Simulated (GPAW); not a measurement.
Computed results, one entry a study.

### GaP (P6_3mc): G0W0 with GPAW, start to end

The structure is hexagonal, space group P6_3mc (No. 186). The conventional cell has a = 3.842 Å, b = 3.842 Å, c = 6.333 Å, α = 90.00°, β = 90.00°, γ = 120.00°. Nearest to Ga lie 4 P at 2.36 to 2.37 Å. P has 4 Ga at 2.36 to 2.37 Å nearest. Farther neighbours are not listed.

```
Ga P
1.0
     3.84172    0.00000    0.00000
    -1.92086    3.32703    0.00000
     0.00000    0.00000    6.33293
Ga P
2 2
Direct
  0.66667 0.33333 0.50005
  0.33333 0.66667 0.00005
  0.66667 0.33333 0.87395
  0.33333 0.66667 0.37395
```

```yaml
method: DFT, LDA, plane waves, PAW (and 1 further level or step)
program: GPAW 26.7.0
settings_of_one_run: cutoff 450 eV, GPAW PAW setups 1.2.1 data release, 3×3×2 k-mesh, nbands 193
cost: 4 runs, 39 s in all on 4 MPI ranks of Arm Neoverse V2, shared host (the runs of this entry)
notes: The cell and positions are those that the Materials Project relaxed with its own functionals (PBE, PBE+U or r2SCAN), kept fixed. This is not the form that GaP usually takes at ambient conditions. Limits: no spin-orbit coupling. Bands and cutoff are finite, so the gap is not at the basis limit. The miss can reach some tenths of an eV and take either sign; the mesh is an error of its own. The 3×3×2 mesh is coarse for this cell, which bears on the long-range parts of exchange and screening.
lda_gap: 1.24 eV, direct
g0w0_gap_on_the_mesh: 2.33 eV
gw_settings: 3×3×2 mesh, 183 bands, screening to 100 eV, Godby-Needs plasmon pole
known_limits: not at the basis limit; no spin-orbit coupling; coarse k mesh
```

G0W0 moves the gap on the mesh from 1.24 eV to 2.33 eV (+1.09 eV), with Z of 0.77 and 0.79 at the edges. Only 1 of the mesh's irreducible points was corrected, so a valley elsewhere could overtake.

[Paths, hosts, dates, memory and timing lines, banners, echoed tables and standing remarks are left out of the program output.]

[Logs are printed without paths, hosts, clocks, repeated set-up lines and the standing remarks that a program may print on its own settings, such as how far it seeks lower states.]

[Runs of the session that timed out or met a known fault of the program may be left out.]

[Hosts, paths, dates, database ids (printed as entryN), source tags and the programs' standing remarks are cut or masked in the printed files.]
